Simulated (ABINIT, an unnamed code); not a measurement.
# A GW chain in ABINIT: P2Ru (Pnnm), part 2 of 3

Wanted: ground state, empty states, screening and self-energy for P2Ru (Pnnm).

ABINIT 10.8.3; LDA and many-body steps on it, plane waves. Known limits of the many-body steps: not at the basis limit; no spin polarisation; d states lean on the start; no spin-orbit coupling; coarse k mesh.

So far. Step 2 (Ground state): The gap is indirect, with the least direct gap 0.49 eV higher.

**3. Bands along the symmetry lines**

Level of this step: DFT, LDA, plane waves, norm-conserving pseudopotentials (ABINIT).

The cheap functional maps the bands first; the places of the edges decide which points the dearer methods must see.

Input file run.abi:

```
acell 3*1.0 Angstrom
rprim 
  5.116900000000 0.000000000000 0.000000000000
  0.000000000000 5.891500000000 0.000000000000
  0.000000000000 0.000000000000 2.870900000000
ntypat 2
znucl 15 44
natom 6
typat 1 1 1 1 2 2
xred 
  0.161700000000 0.372700000000 0.000000000000
  0.838300000000 0.627300000000 0.000000000000
  0.661700000000 0.127300000000 0.500000000000
  0.338300000000 0.872700000000 0.500000000000
  0.000000000000 -0.000000000000 0.000000000000
  0.500000000000 0.500000000000 0.500000000000
pp_dirpath "pseudos"
pseudos "P.upf, Ru.upf"
ecut 40
iscf -2
irdden 1
kptopt 0
nkpt 100
kpt 
  0.00000000 0.00000000 0.00000000
  0.06250000 0.00000000 0.00000000
  0.12500000 0.00000000 0.00000000
  0.18750000 0.00000000 0.00000000
  0.25000000 0.00000000 0.00000000
  0.31250000 0.00000000 0.00000000
  0.37500000 0.00000000 0.00000000
  0.43750000 0.00000000 0.00000000
  0.50000000 0.00000000 0.00000000
  0.50000000 0.06250000 0.00000000
  0.50000000 0.12500000 0.00000000
  0.50000000 0.18750000 0.00000000
  0.50000000 0.25000000 0.00000000
  0.50000000 0.31250000 0.00000000
  0.50000000 0.37500000 0.00000000
  0.50000000 0.43750000 0.00000000
  0.50000000 0.50000000 0.00000000
  0.43750000 0.50000000 0.00000000
  0.37500000 0.50000000 0.00000000
  0.31250000 0.50000000 0.00000000
  0.25000000 0.50000000 0.00000000
  0.18750000 0.50000000 0.00000000
  0.12500000 0.50000000 0.00000000
  0.06250000 0.50000000 0.00000000
  0.00000000 0.50000000 0.00000000
  0.00000000 0.43750000 0.00000000
  0.00000000 0.37500000 0.00000000
  0.00000000 0.31250000 0.00000000
  0.00000000 0.25000000 0.00000000
  0.00000000 0.18750000 0.00000000
  0.00000000 0.12500000 0.00000000
  0.00000000 0.06250000 0.00000000
  0.00000000 0.00000000 0.00000000
  0.00000000 0.00000000 0.06250000
  0.00000000 0.00000000 0.12500000
  0.00000000 0.00000000 0.18750000
  0.00000000 0.00000000 0.25000000
  0.00000000 0.00000000 0.31250000
  0.00000000 0.00000000 0.37500000
  0.00000000 0.00000000 0.43750000
  0.00000000 0.00000000 0.50000000
  0.06250000 0.00000000 0.50000000
  0.12500000 0.00000000 0.50000000
  0.18750000 0.00000000 0.50000000
  0.25000000 0.00000000 0.50000000
  0.31250000 0.00000000 0.50000000
  0.37500000 0.00000000 0.50000000
  0.43750000 0.00000000 0.50000000
  0.50000000 0.00000000 0.50000000
  0.50000000 0.06250000 0.50000000
  0.50000000 0.12500000 0.50000000
  0.50000000 0.18750000 0.50000000
  0.50000000 0.25000000 0.50000000
  0.50000000 0.31250000 0.50000000
  0.50000000 0.37500000 0.50000000
  0.50000000 0.43750000 0.50000000
  0.50000000 0.50000000 0.50000000
  0.43750000 0.50000000 0.50000000
  0.37500000 0.50000000 0.50000000
  0.31250000 0.50000000 0.50000000
  0.25000000 0.50000000 0.50000000
  0.18750000 0.50000000 0.50000000
  0.12500000 0.50000000 0.50000000
  0.06250000 0.50000000 0.50000000
  0.00000000 0.50000000 0.50000000
  0.00000000 0.43750000 0.50000000
  0.00000000 0.37500000 0.50000000
  0.00000000 0.31250000 0.50000000
  0.00000000 0.25000000 0.50000000
  0.00000000 0.18750000 0.50000000
  0.00000000 0.12500000 0.50000000
  0.00000000 0.06250000 0.50000000
  0.00000000 0.00000000 0.50000000
  0.50000000 0.00000000 0.00000000
  0.50000000 0.00000000 0.06250000
  0.50000000 0.00000000 0.12500000
  0.50000000 0.00000000 0.18750000
  0.50000000 0.00000000 0.25000000
  0.50000000 0.00000000 0.31250000
  0.50000000 0.00000000 0.37500000
  0.50000000 0.00000000 0.43750000
  0.50000000 0.00000000 0.50000000
  0.00000000 0.50000000 0.00000000
  0.00000000 0.50000000 0.06250000
  0.00000000 0.50000000 0.12500000
  0.00000000 0.50000000 0.18750000
  0.00000000 0.50000000 0.25000000
  0.00000000 0.50000000 0.31250000
  0.00000000 0.50000000 0.37500000
  0.00000000 0.50000000 0.43750000
  0.00000000 0.50000000 0.50000000
  0.50000000 0.50000000 0.00000000
  0.50000000 0.50000000 0.06250000
  0.50000000 0.50000000 0.12500000
  0.50000000 0.50000000 0.18750000
  0.50000000 0.50000000 0.25000000
  0.50000000 0.50000000 0.31250000
  0.50000000 0.50000000 0.37500000
  0.50000000 0.50000000 0.43750000
  0.50000000 0.50000000 0.50000000
istwfk *1
nband 33
nbdbuf 2
tolwfr 1e-08
nstep 40
prtwf 0
prtvol 0
indata_prefix "in"
outdata_prefix "out"
tmpdata_prefix "tmp"
```

Run with:

```
> OMP_NUM_THREADS=1 mpirun -n 8 abinit run.abi > log
```

Numbers of over 12 decimals in the logs are rounded to 6 here.

What it wrote:

```text
.Version 10.8.3 of ABINIT. v10.8.2 released Aug 2026.

 Symmetries : space group Pn n m (# 58); Bravais oP (primitive ortho.)
[... echo of the input left out ...]
== DATASET  1 ==================================================================
-   mpi_nproc: 8, omp_nthreads: 1 (-1 if OMP is not activated)

--- !DatasetInfo
iteration_state: {dtset: 1, }
dimensions: {natom: 6, nkpt: 100, mband: 33, nsppol: 1, nspinor: 1, nspden: 1, mpw: 7104, }
cutoff_energies: {ecut:  40.0, pawecutdg:  -1.0, }
electrons: {nelect:   5.20000000E+01, charge:   0.00000000E+00, occopt:   1.00000000E+00, tsmear:   1.00000000E-02, }

 Real(R)+Recip(G) space primitive vectors, cartesian coordinates (Bohr,Bohr^-1):
 R(1)=  9.6695396  0.0000000  0.0000000  G(1)=  0.1034175  0.0000000  0.0000000
 R(2)=  0.0000000 11.1333215  0.0000000  G(2)=  0.0000000  0.0898205  0.0000000
 R(3)=  0.0000000  0.0000000  5.4252147  G(3)=  0.0000000  0.0000000  0.1843245
 Unit cell volume ucvol=  5.8404657E+02 bohr^3
 Angles (23,13,12)=  9.00000000E+01  9.00000000E+01  9.00000000E+01 degrees

 getcut: wavevector=  0.0000  0.0000  0.0000  ngfft=  60  64  32
         ecut(hartree)=     40.000   => boxcut(ratio)=   2.01911

--- Pseudopotential description ------------------------------------------------
- P Generated using ONCVPSP code by D. R. Hamann
- 15.00000   5.00000  180309                  znucl, zion, pspdat
12 -1012 2 -1 1298                            pspcod,pspxc,lmax,lloc,mmax
     nproj     2     2     2
  pspatm : epsatm=    7.03163270
         --- l  ekb(1:nproj) -->
             0    6.795192    1.078292
             1    3.452929    0.907117
             2   -3.024864   -0.802189
 pspatm: atomic psp has been read  and splines computed

- Ru Generated using ONCVPSP code by D. R. Hamann
- 44.00000  16.00000  180309                  znucl, zion, pspdat
12 -1012 2 -1 1548                            pspcod,pspxc,lmax,lloc,mmax
     nproj     2     2     2
  pspatm : epsatm=   20.30498890
         --- l  ekb(1:nproj) -->
[...]
pspatm: atomic psp has been read  and splines computed

--------------------------------------------------------------------------------

================================================================================
 prteigrs : about to open file out_EIG
 Non-SCF case, kpt    1 (  0.00000  0.00000  0.00000), residuals and eigenvalues=
  6.60E-09  4.13E-09  2.48E-09  3.40E-09  2.85E-09  5.12E-09  7.50E-09  3.22E-09
  2.61E-09  2.43E-09  2.78E-09  6.89E-09  8.22E-09  4.23E-09  5.06E-09  3.76E-09
  4.66E-09  4.73E-09  5.26E-09  8.21E-09  7.79E-09  6.46E-09  7.73E-09  7.27E-09
[...]
1.32E-04
 -2.2666E+00 -2.2666E+00 -1.1726E+00 -1.1724E+00 -1.1667E+00 -1.1667E+00
 -1.1609E+00 -1.1607E+00 -1.2940E-01 -5.9826E-02  2.9189E-02  5.0547E-02
  1.4242E-01  1.8296E-01  2.0205E-01  2.3405E-01  2.4857E-01  2.7797E-01
[...]
Non-SCF case, kpt  100 (  0.50000  0.50000  0.50000), residuals and eigenvalues=
[...]
2.5479E-01  2.5479E-01  3.1196E-01  3.1196E-01  3.2962E-01  3.2962E-01
  3.7525E-01  3.7525E-01  4.4271E-01  4.4271E-01  4.8544E-01  4.8544E-01
[...]
--- !ResultsGS
iteration_state: {dtset: 1, }
comment   : Summary of ground state results
lattice_vectors:
- [  9.6695396,   0.0000000,   0.0000000, ]
- [  0.0000000,  11.1333215,   0.0000000, ]
- [  0.0000000,   0.0000000,   5.4252147, ]
lattice_lengths: [   9.66954,   11.13332,    5.42521, ]
lattice_angles: [ 90.000,  90.000,  90.000, ] # degrees, (23, 13, 12)
lattice_volume:   5.8404657E+02
convergence: {deltae:  0.000E+00, res2:  0.000E+00, residm:  9.994E-09, diffor:  0.000E+00, }
etotal    :  -2.30240531E+02
entropy   :   0.00000000E+00
fermie    :   3.85960023E-01
cartesian_stress_tensor: null
pressure_GPa: null
xred      :
- [  1.6170E-01,   3.7270E-01,   0.0000E+00,  P]
- [  8.3830E-01,   6.2730E-01,   0.0000E+00,  P]
- [  6.6170E-01,   1.2730E-01,   5.0000E-01,  P]
- [  3.3830E-01,   8.7270E-01,   5.0000E-01,  P]
- [  0.0000E+00,   0.0000E+00,   0.0000E+00, Ru]
- [  5.0000E-01,   5.0000E-01,   5.0000E-01, Ru]
cartesian_forces: null
force_length_stats: {min: null, max: null, mean: null, }

 Integrated electronic density in atomic spheres:
 ------------------------------------------------
 Atom  Sphere_radius  Integrated_density
[...]
================================================================================

 ----iterations are completed or convergence reached----

 Mean square residual over all n,k,spin=   53.743E-10; max=  99.937E-10
 reduced coordinates (array xred) for    6 atoms
[...]
0.000000000000      0.000000000000      0.000000000000
       0.500000000000      0.500000000000      0.500000000000

 cartesian coordinates (angstrom) at end:
    1      0.827403     2.195762     0.000000
    2      4.289497     3.695738     0.000000
    3      3.385853     0.749988     1.435450
    4      1.731047     5.141512     1.435450
    5      0.000000     0.000000     0.000000
    6      2.558450     2.945750     1.435450
 length scales=  1.889726125908  1.889726125908  1.889726125908 bohr
              =  1.000000000000  1.000000000000  1.000000000000 angstroms
 prteigrs : about to open file out_EIG
 Eigenvalues (hartree) for nkpt= 100  k points:
 kpt#   1, nband= 33, wtk=  1.00000, kpt=  0.0000  0.0000  0.0000 (reduced coord)
[...]
kpt#   2, nband= 33, wtk=  1.00000, kpt=  0.0625  0.0000  0.0000 (reduced coord)
[...]
kpt#   3, nband= 33, wtk=  1.00000, kpt=  0.1250  0.0000  0.0000 (reduced coord)
[...]
kpt#  99, nband= 33, wtk=  1.00000, kpt=  0.5000  0.5000  0.4375 (reduced coord)
[...]
0.57530
 kpt# 100, nband= 33, wtk=  1.00000, kpt=  0.5000  0.5000  0.5000 (reduced coord)
[...]
0.23497    0.23497    0.25479    0.25479    0.31196    0.31196    0.32962    0.32962
   0.37525    0.37525    0.44271    0.44271    0.48544    0.48544    0.56193    0.56262
   0.58082

== END DATASET(S) ==============================================================
================================================================================

 -outvars: echo values of variables after computation  --------
            nband          33
             nkpt         100
          spgroup          58
 [... the other variables as echoed above ...]

 Calculation completed.
```

Numbers from this step:

```
gap                        : 0.4607 eV
k of the valence top       : 0, 0.5, 0.5
k of the conduction bottom : 0, 0, 0.25
least direct gap           : 1.239 eV
```

The gap is 0.461 eV, as in the run before at this level.

The electronic bands at the labelled points (eV, zero at the top of the highest filled band):

```tsv
point	band 23	band 24	band 25	band 26	band 27	band 28	band 29	band 30
Γ	-1.21	-0.83	-0.53	-0.27	1.57	3.08	3.45	3.96
halfway	-1.00	-0.87	-0.59	-0.35	2.28	3.11	3.62	4.32
X	-1.05	-1.05	-0.51	-0.51	3.81	3.81	3.86	3.86
halfway	-1.04	-1.04	-0.45	-0.45	3.24	3.24	3.96	3.96
S	-0.50	-0.50	-0.40	-0.40	2.62	2.62	4.11	4.11
halfway	-0.98	-0.98	-0.49	-0.49	2.92	2.92	3.20	3.20
Y	-0.62	-0.62	-0.62	-0.62	2.77	2.77	3.07	3.07
halfway	-1.13	-0.82	-0.59	-0.44	2.00	3.10	3.24	3.58
Γ	-1.21	-0.83	-0.53	-0.27	1.57	3.08	3.45	3.96
halfway	-1.37	-1.31	-1.06	-0.88	0.46	0.80	3.12	3.19
Z	-1.08	-1.08	-0.90	-0.90	1.16	1.16	3.03	3.03
halfway	-1.66	-1.66	-1.11	-1.11	1.68	1.68	3.06	3.06
U	-2.07	-2.07	-1.24	-1.24	2.04	2.04	3.32	3.32
halfway	-1.58	-1.58	-0.72	-0.72	1.84	1.84	2.93	2.93
R	-1.53	-1.53	-0.29	-0.29	1.54	1.54	2.71	2.71
halfway	-1.56	-1.56	-0.53	-0.53	1.43	1.43	2.66	2.66
T	-1.95	-1.95	0.00	0.00	1.34	1.34	1.92	1.92
halfway	-1.35	-1.35	-1.04	-1.04	1.26	1.26	2.63	2.63
Z	-1.08	-1.08	-0.90	-0.90	1.16	1.16	3.03	3.03
jump to X	-1.05	-1.05	-0.51	-0.51	3.81	3.81	3.86	3.86
halfway	-1.54	-1.54	-1.21	-1.21	1.86	1.86	2.91	2.91
U	-2.07	-2.07	-1.24	-1.24	2.04	2.04	3.32	3.32
jump to Y	-0.62	-0.62	-0.62	-0.62	2.77	2.77	3.07	3.07
halfway	-1.47	-1.47	-0.25	-0.25	1.11	1.11	3.36	3.36
T	-1.95	-1.95	0.00	0.00	1.34	1.34	1.92	1.92
jump to S	-0.50	-0.50	-0.40	-0.40	2.62	2.62	4.11	4.11
```

**4. Empty states on the mesh, 2×2×4 mesh, 113 bands**

The sums over transitions need many empty states on a uniform mesh; this step solves for them.

Input file run.abi:

```
acell 3*1.0 Angstrom
rprim 
  5.116900000000 0.000000000000 0.000000000000
  0.000000000000 5.891500000000 0.000000000000
  0.000000000000 0.000000000000 2.870900000000
ntypat 2
znucl 15 44
natom 6
typat 1 1 1 1 2 2
xred 
  0.161700000000 0.372700000000 0.000000000000
  0.838300000000 0.627300000000 0.000000000000
  0.661700000000 0.127300000000 0.500000000000
  0.338300000000 0.872700000000 0.500000000000
  0.000000000000 -0.000000000000 0.000000000000
  0.500000000000 0.500000000000 0.500000000000
pp_dirpath "pseudos"
pseudos "P.upf, Ru.upf"
ecut 40
ngkpt 2 2 4
nshiftk 1
shiftk 0 0 0
kptopt 1
chksymbreak 0
iscf -2
irdden 1
istwfk *1
nband 113
nbdbuf 10
tolwfr 1e-09
nstep 60
prtvol 0
indata_prefix "in"
outdata_prefix "out"
tmpdata_prefix "tmp"
```

What it wrote:

```text
.Version 10.8.3 of ABINIT. v10.8.2 released Aug 2026.

 Symmetries : space group Pn n m (# 58); Bravais oP (primitive ortho.)
[... echo of the input left out ...]
== DATASET  1 ==================================================================
-   mpi_nproc: 8, omp_nthreads: 1 (-1 if OMP is not activated)
-    --> not optimal distribution: autoparal keyword recommended in input file <--

--- !DatasetInfo
iteration_state: {dtset: 1, }
dimensions: {natom: 6, nkpt: 12, mband: 113, nsppol: 1, nspinor: 1, nspden: 1, mpw: 7104, }
cutoff_energies: {ecut:  40.0, pawecutdg:  -1.0, }
electrons: {nelect:   5.20000000E+01, charge:   0.00000000E+00, occopt:   1.00000000E+00, tsmear:   1.00000000E-02, }

 Real(R)+Recip(G) space primitive vectors, cartesian coordinates (Bohr,Bohr^-1):
 R(1)=  9.6695396  0.0000000  0.0000000  G(1)=  0.1034175  0.0000000  0.0000000
 R(2)=  0.0000000 11.1333215  0.0000000  G(2)=  0.0000000  0.0898205  0.0000000
 R(3)=  0.0000000  0.0000000  5.4252147  G(3)=  0.0000000  0.0000000  0.1843245
 Unit cell volume ucvol=  5.8404657E+02 bohr^3
 Angles (23,13,12)=  9.00000000E+01  9.00000000E+01  9.00000000E+01 degrees

 getcut: wavevector=  0.0000  0.0000  0.0000  ngfft=  60  64  32
         ecut(hartree)=     40.000   => boxcut(ratio)=   2.01911

--- Pseudopotential description ------------------------------------------------
- P Generated using ONCVPSP code by D. R. Hamann
- 15.00000   5.00000  180309                  znucl, zion, pspdat
12 -1012 2 -1 1298                            pspcod,pspxc,lmax,lloc,mmax
     nproj     2     2     2
  pspatm : epsatm=    7.03163270
         --- l  ekb(1:nproj) -->
             0    6.795192    1.078292
             1    3.452929    0.907117
             2   -3.024864   -0.802189
 pspatm: atomic psp has been read  and splines computed

- Ru Generated using ONCVPSP code by D. R. Hamann
- 44.00000  16.00000  180309                  znucl, zion, pspdat
12 -1012 2 -1 1548                            pspcod,pspxc,lmax,lloc,mmax
     nproj     2     2     2
  pspatm : epsatm=   20.30498890
         --- l  ekb(1:nproj) -->
[...]
pspatm: atomic psp has been read  and splines computed

--------------------------------------------------------------------------------

================================================================================
 prteigrs : about to open file out_EIG
 Non-SCF case, kpt    1 (  0.00000  0.00000  0.00000), residuals and eigenvalues=
  2.78E-10  4.18E-10  1.55E-10  2.46E-10  6.24E-10  1.25E-10  6.53E-10  1.98E-10
  3.33E-10  4.52E-10  3.13E-10  5.37E-10  7.74E-10  2.53E-10  2.87E-10  3.30E-10
  2.51E-10  7.95E-10  2.06E-10  3.80E-10  3.19E-10  3.14E-10  3.94E-10  5.96E-10
[...]
7.14E-04
 -2.2666E+00 -2.2666E+00 -1.1726E+00 -1.1724E+00 -1.1667E+00 -1.1667E+00
 -1.1609E+00 -1.1607E+00 -1.2940E-01 -5.9826E-02  2.9189E-02  5.0547E-02
  1.4242E-01  1.8296E-01  2.0205E-01  2.3405E-01  2.4857E-01  2.7797E-01
[...]
1.8579E+00  1.8580E+00  1.8854E+00  1.8980E+00  1.9082E+00  1.9251E+00
  1.9289E+00  1.9400E+00  1.9461E+00  1.9528E+00  1.9529E+00  1.9878E+00
  2.0025E+00  2.0076E+00  2.0376E+00  2.1050E+00  2.1125E+00
 prteigrs : prtvol=0 or 1, do not print more k-points.

--- !ResultsGS
iteration_state: {dtset: 1, }
comment   : Summary of ground state results
lattice_vectors:
- [  9.6695396,   0.0000000,   0.0000000, ]
- [  0.0000000,  11.1333215,   0.0000000, ]
- [  0.0000000,   0.0000000,   5.4252147, ]
lattice_lengths: [   9.66954,   11.13332,    5.42521, ]
lattice_angles: [ 90.000,  90.000,  90.000, ] # degrees, (23, 13, 12)
lattice_volume:   5.8404657E+02
convergence: {deltae:  0.000E+00, res2:  0.000E+00, residm:  9.973E-10, diffor:  0.000E+00, }
etotal    :  -2.30240531E+02
entropy   :   0.00000000E+00
fermie    :   3.85960023E-01
cartesian_stress_tensor: null
pressure_GPa: null
xred      :
- [  1.6170E-01,   3.7270E-01,   0.0000E+00,  P]
- [  8.3830E-01,   6.2730E-01,   0.0000E+00,  P]
- [  6.6170E-01,   1.2730E-01,   5.0000E-01,  P]
- [  3.3830E-01,   8.7270E-01,   5.0000E-01,  P]
- [  0.0000E+00,   0.0000E+00,   0.0000E+00, Ru]
- [  5.0000E-01,   5.0000E-01,   5.0000E-01, Ru]
cartesian_forces: null
force_length_stats: {min: null, max: null, mean: null, }

 Integrated electronic density in atomic spheres:
 ------------------------------------------------
 Atom  Sphere_radius  Integrated_density
[...]
================================================================================

 ----iterations are completed or convergence reached----

 Mean square residual over all n,k,spin=   48.219E-11; max=  99.731E-11
 reduced coordinates (array xred) for    6 atoms
[...]
0.000000000000      0.000000000000      0.000000000000
       0.500000000000      0.500000000000      0.500000000000

 cartesian coordinates (angstrom) at end:
    1      0.827403     2.195762     0.000000
    2      4.289497     3.695738     0.000000
    3      3.385853     0.749988     1.435450
    4      1.731047     5.141512     1.435450
    5      0.000000     0.000000     0.000000
    6      2.558450     2.945750     1.435450
 length scales=  1.889726125908  1.889726125908  1.889726125908 bohr
              =  1.000000000000  1.000000000000  1.000000000000 angstroms
 prteigrs : about to open file out_EIG
 Eigenvalues (hartree) for nkpt=  12  k points:
 kpt#   1, nband=113, wtk=  0.06250, kpt=  0.0000  0.0000  0.0000 (reduced coord)
[...]
1.85794    1.85797    1.88543    1.89803    1.90823    1.92507    1.92889    1.94001
   1.94611    1.95280    1.95293    1.98781    2.00249    2.00761    2.03764    2.10501
   2.11247
 prteigrs : prtvol=0 or 1, do not print more k-points.

== END DATASET(S) ==============================================================
================================================================================

 -outvars: echo values of variables after computation  --------
            nband         113
             nkpt          12
          spgroup          58
 [... the other variables as echoed above ...]

 Calculation completed.
```

This step gave:

- gap: 0.4607 eV
- k of the valence top: 0, 0.5, 0.5
- k of the conduction bottom: 0, 0, 0.25
- least direct gap: 1.336 eV
- k points computed: 12
- lowest point of the top converged band, above the valence top: 40.95 eV

On this mesh the gap is 0.461 eV.

(Part 2 of 3 ends here.)

[Paths, hosts, dates, memory and timing lines, banners, echoed tables and standing remarks are left out of the program output.]

[Logs are printed without paths, hosts, clocks, repeated set-up lines and the standing remarks that a program may print on its own settings, such as how far it seeks lower states.]

[Runs of the session that timed out or met a known fault of the program may be left out.]

[Hosts, paths, dates, database ids (printed as entryN), source tags and the programs' standing remarks are cut or masked in the printed files.]

[G0W0 gaps are taken among the corrected bands and points alone; a level outside them can change the order at an edge.]

[Where the unnamed code stands beside ABINIT at settings called matched, ABINIT's density can come from a denser mesh and the files from another edition; pairs whose starting gaps differed by over 0.03 eV were left out, so agreement reads better than it is.]
